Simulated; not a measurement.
# From LDA to G0W0: LiGaO2 (Pna2_1)

Wanted: the gap of LiGaO2 (Pna2_1) with a many-body correction, and the time that it takes.

Method: LDA, then G0W0 on it, plane waves, PAW.

## 1. The structure

The structure is orthorhombic, space group Pna2_1 (No. 33). Conventional cell: a = 5.395 Å, b = 6.367 Å, c = 5.005 Å, α = 90.00°, β = 90.00°, γ = 90.00°. Nearest to Li lie 4 O at 1.92 to 2.02 Å. Ga has 4 O at 1.83 to 1.85 Å nearest. Nearest to O lie 2 Ga at 1.84 to 1.85 Å and 2 Li at 1.97 to 2.02 Å. Nearest to O lie 2 Ga at 1.83 to 1.85 Å and 2 Li at 1.92 to 2.02 Å. Farther neighbours and most contacts between anions are not listed.

The cell and positions come from the Crystallography Open Database and are kept as given unless a step says otherwise.

The logs state that the PAW files were generated under PBE.

## 2. Bands along the symmetry lines

Levels along a band path and on the mesh show where this functional puts the band edges.

This step: DFT, LDA, plane waves, PAW; PAW set soft_1.

Contents of input.yaml:

```yaml
crystal:
  lattice:
    - [5.395, 0.0, 0.0]
    - [0.0, 6.367, 0.0]
    - [0.0, 0.0, 5.005]
  atoms:
    - { symbol: Li, position: [0.418, 0.128, 0.51] }
    - { symbol: Li, position: [0.582, 0.872, 0.01] }
    - { symbol: Li, position: [0.082, 0.628, 0.01] }
    - { symbol: Li, position: [0.918, 0.372, 0.51] }
    - { symbol: Ga, position: [0.08226, 0.12627, 0.0] }
    - { symbol: Ga, position: [0.91774, 0.87373, 0.5] }
    - { symbol: Ga, position: [0.41774, 0.62627, 0.5] }
    - { symbol: Ga, position: [0.58226, 0.37373, 0.0] }
    - { symbol: O, position: [0.0682, 0.1117, 0.3695] }
    - { symbol: O, position: [0.9318, 0.8883, 0.8695] }
    - { symbol: O, position: [0.4318, 0.6117, 0.8695] }
    - { symbol: O, position: [0.5682, 0.3883, 0.3695] }
    - { symbol: O, position: [0.4069, 0.1376, 0.8937] }
    - { symbol: O, position: [0.5931, 0.8624, 0.3937] }
    - { symbol: O, position: [0.0931, 0.6376, 0.3937] }
    - { symbol: O, position: [0.9069, 0.3624, 0.8937] }
kpoints:
  mp_grid: { grid: [4, 4, 6] }
  band_path:
    path:
      - [[0.0, 0.0, 0.0], [0.5, 0.0, 0.0], [0.5, 0.5, 0.0], [0.0, 0.5, 0.0], [0.0, 0.0, 0.0], [0.0, 0.0, 0.5], [0.5, 0.0, 0.5], [0.5, 0.5, 0.5], [0.0, 0.5, 0.5], [0.0, 0.0, 0.5]]
      - [[0.5, 0.0, 0.0], [0.5, 0.0, 0.5]]
      - [[0.0, 0.5, 0.0], [0.0, 0.5, 0.5]]
      - [[0.5, 0.5, 0.0], [0.5, 0.5, 0.5]]
    npoints: 10
hamiltonian:
  xc: lda
  pseudopotentials: { kind: paw, paw: { folder: soft_1 }, xc_functional: pbe }
scf:
  occupations: { method: fermi_dirac, width: 0.02 }
  n_extra_bands: 9
output:
  eigenvalues: true
  write_density: true
  write_potential: true
  elf: true
  volumetric_format: npy
```

On the command line:

```console
$ dft run input.yaml --threads 3 --pin off --max-ram 92160MiB --backend cuda --events-out ev --progress --plain --runs-dir out --devices 1 --max-vram 13GiB
```

Numbers of over 12 decimals in the logs are rounded to 6 here.

What it wrote:

```text
scf.n_extra_bands = 9 over 56 filled bands (N_el = 112.0): the run solves 65 bands
GPUs: using 1 of 1 available (devices: 1).
Engine: dft, x86_64-unknown-linux-gnu
Pseudopotentials: kind: paw
Pseudopotential: Li, paw, valence charge 3, recommended cutoff 420 eV (normal), soft_1/Li.paw
Pseudopotential: Ga, paw, valence charge 13, recommended cutoff 420 eV (normal), soft_1/Ga.paw
Pseudopotential: O, paw, valence charge 6, recommended cutoff 420 eV (normal), soft_1/O.paw
Functional definition: SPW92
  exchange = slater_x
  correlation = pw_c
device memory: the entry about to start is reckoned to put 4.7 GiB on a device that reports 53.1 GiB free (of which the cap on the GPU budget leaves the run 13.0 GiB)
GPU FFT provider: cuFFT
GPU libraries: cuBLAS 13.8.2, cuFFT 12.4.0, cuSOLVER 12.3.4
Crystal: 16 atoms, lattice volume = 171.922 Å³
Basis set: ecut = 420 eV, 3371 PW (Γ)
Bands: 65, of which v1, the nominal top of the filled ones, is band 56 counted from 1 (55 counted from 0)
Symmetry: 4 space group operations
Space group: Pna21 (ITA 33), of the structure as read, at distance tolerance 5.6e-5 Å
k-points: 36 of 96 (time reversal used)
Non-local potential: Li, projectors of the file, l = 0: 3, l = 1: 2, l = 2: 1
Non-local potential: Ga, projectors of the file, l = 0: 2, l = 1: 2, l = 2: 3, l = 3: 1
Non-local potential: O, projectors of the file, l = 0: 2, l = 1: 2, l = 2: 1
PAW form: soft (Blöchl's): semilocal exchange-correlation on the pseudo side does not see the compensation charge
PAW frozen core: Ga, regenerated for the run's functional, and the local potential with it (the file was generated under x = pbe(κ = 0.804, μ = 0.219515), c = pbe(β = 0.066725))
PAW frozen core: O, regenerated for the run's functional, and the local potential with it (the file was generated under x = pbe(κ = 0.804, μ = 0.219515), c = pbe(β = 0.066725))
PAW one-centre angular grid: Li, 110 points (default); XC on 64 Gauss nodes
PAW one-centre angular grid: Ga, 590 points (default); XC on 64 Gauss nodes
PAW one-centre angular grid: O, 110 points (default); XC on 64 Gauss nodes
Initial density: superposition of atomic densities (chi_scale 0.1, normalization cell, long waves kept (reshape's long-wave potential 0.03 eV rms))
Initial wavefunctions: pseudopotential atomic-orbital guess
GPU buffer pool allocated for 64800 grid points (all kernels)
GPU transforms: local potential and band sums: pruned to the plane-wave sphere, on 40×45×36
Functional: x = slater, c = lda
SCF iter   1: F=—  HF=-20094.360790 eV  |F-HF|=—  |Δ(HF+E_count)|=         —  Δρ=1.14e-1  dr2=1.08e1  ethr=3.10e-3  ⟨swp⟩=6.1  Hψ=8107  notcnv=0
preconditioner: auto → Resta (q_TF=auto, 2.540 Å⁻¹)  ε∞=3.8  [insulator: Δε(μ)=3.937 eV  Ē_g=17.157 eV  σ=0.020 eV  W_gap=1.00  n_scr=44 (ndim 8)  ℏωp=28.9 eV  f_vac=0.000  D(μ)=0.00/eV (n_scr^D=0)  ε∞_Penn≈3.8]
SCF iter   2: F=—  HF=-20091.108371 eV  |F-HF|=—  |Δ(HF+E_count)|=    3.25e0  Δρ=4.79e-2  dr2=2.20e0  ethr=3.10e-3  ⟨swp⟩=2.2  Hψ=4588  notcnv=0  defer=99
SCF iter   3: F=—  HF=-20090.149294 eV  |F-HF|=—  |Δ(HF+E_count)|=   9.59e-1  Δρ=1.50e-2  dr2=3.19e-1  ethr=1.96e-3  ⟨swp⟩=2.0  Hψ=4050  notcnv=0  defer=99
SCF iter   4: F=—  HF=-20090.010950 eV  |F-HF|=—  |Δ(HF+E_count)|=   1.38e-1  Δρ=5.42e-3  dr2=3.86e-2  ethr=2.85e-4  ⟨swp⟩=2.1  Hψ=4377  notcnv=0  defer=102
SCF iter   5: F=—  HF=-20090.030880 eV  |F-HF|=—  |Δ(HF+E_count)|=   1.99e-2  Δρ=3.80e-3  dr2=1.68e-2  ethr=3.45e-5  ⟨swp⟩=2.2  Hψ=4246  notcnv=0  defer=102
SCF iter   6: F=—  HF=-20090.026041 eV  |F-HF|=—  |Δ(HF+E_count)|=   4.84e-3  Δρ=5.83e-4  dr2=3.07e-4  ethr=1.50e-5  ⟨swp⟩=2.1  Hψ=4181  notcnv=0  defer=102
SCF iter   7: F=—  HF=-20090.026171 eV  |F-HF|=—  |Δ(HF+E_count)|=   1.30e-4  Δρ=1.24e-4  dr2=1.90e-5  ethr=2.74e-7  ⟨swp⟩=2.0  Hψ=3677  notcnv=0  defer=102
SCF iter   8: F=—  HF=-20090.026542 eV  |F-HF|=—  |Δ(HF+E_count)|=   3.72e-4  Δρ=3.88e-5  dr2=2.12e-6  ethr=1.70e-8  ⟨swp⟩=2.1  Hψ=3881  notcnv=0  defer=102
SCF iter   9: F=—  HF=-20090.026542 eV  |F-HF|=—  |Δ(HF+E_count)|=   3.63e-8  Δρ=2.80e-5  dr2=1.05e-6  ethr=1.89e-9  ⟨swp⟩=2.0  Hψ=4110  notcnv=0  defer=102
SCF iter  10: F=—  HF=-20090.026542 eV  |F-HF|=—  |Δ(HF+E_count)|=   1.61e-7  Δρ=1.06e-5  dr2=1.50e-7  ethr=9.35e-10  ⟨swp⟩=2.1  Hψ=2771  notcnv=0  defer=102
SCF iter  11: F=-20090.026542 eV  HF=-20090.026542 eV  |F-HF|=5.12e-9  |Δ(HF+E_count)|=   2.16e-8  Δρ=2.26e-6  dr2=6.86e-9  ethr=8.93e-11  ⟨swp⟩=9.3  Hψ=6305  notcnv=0
SCF 1 converged in 11 iterations: F = -20090.026542 eV  dr2 = 6.86e-9
  greatest PAW one-centre occupation: 1.000 electrons in one spin orbital (limit 2), on the Li atom at site 3 (counted from 0), in its partial waves of l = 0
device memory: the entry about to start is reckoned to put 3.9 GiB on a device that reports 52.5 GiB free (of which the cap on the GPU budget leaves the run 13.0 GiB)
NSCF: frozen V_eff on 124 k-points
SCF converged after 11 iterations
Free energy (F): -20090.026542 eV
Harris-Foulkes:  -20090.026542 eV  (|F-HF|=5.12e-9)
Internal energy: -20090.026542 eV  (E = F + TS)
E sigma→0 (E₀):  -20090.026542 eV
Fermi energy:    6.030747 eV
--- Per-component energies (eV) ---
  E_band       = -679.247990
  E_kinetic    = 1860.917708
  E_local      = -9749.814825  (includes V_loc(G=0)·N_el)
  E_nonlocal   = 15.162993
  E_hartree    = 5152.940978
  E_xc         = -848.462995
  E_vxc        = -993.847649  (∫ρ·V_xc dr)
  E_paw        = -8995.606825  (= ΣΔE_a)
  E_vpaw       = -2117.555416  (= ΣTr[D̂ρ^β])
  E_aug_tail   = 0.006506  (compensation charges beyond the density's cutoff)
  E_ewald      = -7532.859378
  E_core_change = 7.689297  (= ΣΔE_core)
  E_smearing   = -0.000000  (= −TS)
  E_closure    = 0.000000  (closes the sum)
  Σ components = -20090.026542   (vs F -20090.026542, Δ=0.00e0)
--- Band table (eV; the first three rows and the last of 36) ---
  k-point 0: bands = [... 52 lower, 3.9010, 4.2851, 4.3176, 4.3434, 7.7081, 10.9204, 11.4022, 12.4031, ... 5 higher]
  k-point 1: bands = [... 52 lower, 3.9155, 4.0292, 4.2452, 4.2849, 8.0834, 10.7913, 11.2284, 12.3081, ... 5 higher]
  k-point 2: bands = [... 52 lower, 3.9737, 3.9787, 4.1386, 4.1972, 8.9077, 10.4236, 11.1313, 12.0039, ... 5 higher]
  k-point 35: bands = [... 52 lower, 3.8815, 3.8815, 3.8893, 3.8893, 11.0320, 11.0320, 11.1364, 11.1364, ... 5 higher]
```

Elapsed: 14 s, on 1 × NVIDIA H100 80GB HBM3 (shared by 6 runs) with 3 threads of AMD EPYC 7R13 (Zen 3), shared host; peak memory 1.1 GiB; 22 s of CPU time.

Numbers from this step:

```yaml
filled_bands: 56
gap: 3.365 eV
valence_top_at: Γ
conduction_bottom_at: Γ
least_direct_gap: 3.365 eV
```

Over mesh and path the gap is 3.365 eV, direct, at k = Γ.

The electronic bands at the labelled points (eV, zero at the top of the highest nominally filled band):

| point | band 53 | band 54 | band 55 | band 56 | band 57 | band 58 | band 59 | band 60 |
| --- | --- | --- | --- | --- | --- | --- | --- | --- |
| Γ | -0.44 | -0.06 | -0.03 | 0.00 | 3.36 | 6.58 | 7.06 | 8.06 |
| halfway | -0.50 | -0.38 | -0.13 | -0.07 | 4.05 | 6.46 | 6.86 | 7.97 |
| X | -0.28 | -0.28 | -0.25 | -0.25 | 5.32 | 5.32 | 7.45 | 7.45 |
| halfway | -0.34 | -0.34 | -0.30 | -0.30 | 5.53 | 5.53 | 7.13 | 7.13 |
| S | -0.39 | -0.39 | -0.37 | -0.37 | 5.81 | 5.81 | 6.86 | 6.86 |
| halfway | -0.38 | -0.38 | -0.20 | -0.20 | 5.19 | 5.19 | 7.76 | 7.76 |
| Y | -0.41 | -0.41 | -0.20 | -0.20 | 4.86 | 4.86 | 8.37 | 8.37 |
| halfway | -0.52 | -0.37 | -0.08 | -0.06 | 3.85 | 5.93 | 7.60 | 8.25 |
| Γ | -0.44 | -0.06 | -0.03 | 0.00 | 3.36 | 6.58 | 7.06 | 8.06 |
| halfway | -0.40 | -0.39 | -0.15 | -0.10 | 4.12 | 6.29 | 6.79 | 7.84 |
| Z | -0.32 | -0.32 | -0.26 | -0.26 | 5.44 | 5.44 | 7.13 | 7.13 |
| halfway | -0.49 | -0.49 | -0.40 | -0.40 | 5.80 | 5.80 | 6.91 | 6.91 |
| U | -0.52 | -0.52 | -0.52 | -0.52 | 6.44 | 6.44 | 6.44 | 6.44 |
| halfway | -0.50 | -0.50 | -0.47 | -0.47 | 6.54 | 6.54 | 6.64 | 6.64 |
| R | -0.46 | -0.46 | -0.45 | -0.45 | 6.69 | 6.69 | 6.79 | 6.79 |
| halfway | -0.45 | -0.45 | -0.40 | -0.40 | 6.07 | 6.07 | 7.21 | 7.21 |
| T | -0.53 | -0.53 | -0.35 | -0.35 | 5.86 | 5.86 | 7.27 | 7.27 |
| halfway | -0.40 | -0.40 | -0.32 | -0.32 | 5.63 | 5.63 | 7.34 | 7.34 |
| Z | -0.32 | -0.32 | -0.26 | -0.26 | 5.44 | 5.44 | 7.13 | 7.13 |
| jump to X | -0.28 | -0.28 | -0.25 | -0.25 | 5.32 | 5.32 | 7.45 | 7.45 |
| halfway | -0.44 | -0.44 | -0.34 | -0.34 | 5.60 | 5.60 | 6.99 | 6.99 |
| U | -0.52 | -0.52 | -0.52 | -0.52 | 6.44 | 6.44 | 6.44 | 6.44 |
| jump to Y | -0.41 | -0.41 | -0.20 | -0.20 | 4.86 | 4.86 | 8.37 | 8.37 |
| halfway | -0.43 | -0.43 | -0.31 | -0.31 | 5.23 | 5.23 | 8.05 | 8.05 |
| T | -0.53 | -0.53 | -0.35 | -0.35 | 5.86 | 5.86 | 7.27 | 7.27 |
| jump to S | -0.39 | -0.39 | -0.37 | -0.37 | 5.81 | 5.81 | 6.86 | 6.86 |

Valence density in the ac plane at fractional y = 0.112, with atoms of Li and Ga and O within 0.2 Å of it. It is the smooth field of the valence electrons, not physical close to the nuclei.

Ten steps, logarithmic in the rise over the least value, from '0' (0 e/Å³) to '9' (31 e/Å³), each cell a mean:
```
686335652000012
232235652000001
010123431000000
000001110000000
000000100000000
111004540000000
343104640000012
665201210000013
665200000000013
343100000000002
222100000000001
464211110000001
797323321000012
```
Columns run along a (5.4 Å), rows up along c (5.0 Å). Atoms in or near the plane, at fractional coordinates: Li at (0.42, 0.51), Ga at (0.08, 0.00), O at (0.07, 0.37), O at (0.41, 0.89).

ELF in the ac plane at fractional y = 0.112, with atoms of Li and Ga and O within 0.2 Å of it. It is the smooth field of the valence electrons, not physical close to the nuclei.

Values, 13 rows by 15 columns, each cell a mean:
```
0.06 0.02 0.07 0.25 0.66 0.72 0.65 0.79 0.74 0.37 0.06 0.04 0.08 0.14 0.18
0.18 0.16 0.18 0.32 0.72 0.68 0.58 0.76 0.73 0.36 0.05 0.03 0.07 0.12 0.17
0.14 0.15 0.15 0.30 0.67 0.82 0.84 0.82 0.66 0.26 0.03 0.02 0.05 0.09 0.12
0.06 0.06 0.06 0.13 0.39 0.62 0.65 0.58 0.37 0.11 0.02 0.02 0.03 0.05 0.06
0.10 0.11 0.09 0.05 0.05 0.06 0.08 0.06 0.04 0.02 0.01 0.02 0.03 0.05 0.07
0.52 0.58 0.53 0.27 0.03 0.40 0.79 0.48 0.04 0.01 0.02 0.03 0.07 0.17 0.34
0.78 0.79 0.82 0.65 0.11 0.49 0.93 0.60 0.06 0.02 0.03 0.04 0.13 0.41 0.70
0.66 0.53 0.79 0.80 0.30 0.08 0.26 0.11 0.02 0.03 0.03 0.04 0.18 0.56 0.80
0.66 0.53 0.77 0.77 0.41 0.04 0.01 0.01 0.03 0.03 0.02 0.03 0.17 0.54 0.78
0.77 0.77 0.73 0.53 0.21 0.04 0.02 0.02 0.02 0.02 0.02 0.02 0.10 0.36 0.65
0.33 0.34 0.29 0.19 0.10 0.09 0.12 0.09 0.05 0.03 0.02 0.02 0.06 0.16 0.27
0.12 0.08 0.12 0.18 0.22 0.44 0.55 0.48 0.29 0.10 0.03 0.03 0.06 0.13 0.19
0.03 0.03 0.04 0.18 0.46 0.77 0.81 0.79 0.61 0.26 0.05 0.03 0.08 0.15 0.18
```
Columns run along a (5.4 Å), rows up along c (5.0 Å). Atoms in or near the plane, at fractional coordinates: Li at (0.42, 0.51), Ga at (0.08, 0.00), O at (0.07, 0.37), O at (0.41, 0.89).

(Continued in part 2 of 2.)

[Paths, hosts, dates, memory and timing lines, banners, echoed tables and standing remarks are left out of the program output.]

[Logs are printed without paths, hosts, clocks, repeated set-up lines and the standing remarks that a program may print on its own settings, such as how far it seeks lower states.]

[Runs of the session that timed out or met a known fault of the program may be left out.]

[Cells called generated may have been cut or substituted from an entry of the Crystallography Open Database or the Materials Project.]

[Hosts, paths, dates, database ids (printed as entryN), source tags and the programs' standing remarks are cut or masked in the printed files.]

[Where an RPA ε∞ is given, it is that of the G0W0 mesh and is not shown converged in it. Names of k-points follow the symmetry that the program found, which can be lower than the space group named. Band edges on a path are those of the sampled points; other points can move an edge, and change direct to indirect where valleys lie close.]

[Hybrid gaps are those of their k-mesh and are not shown converged in it.]
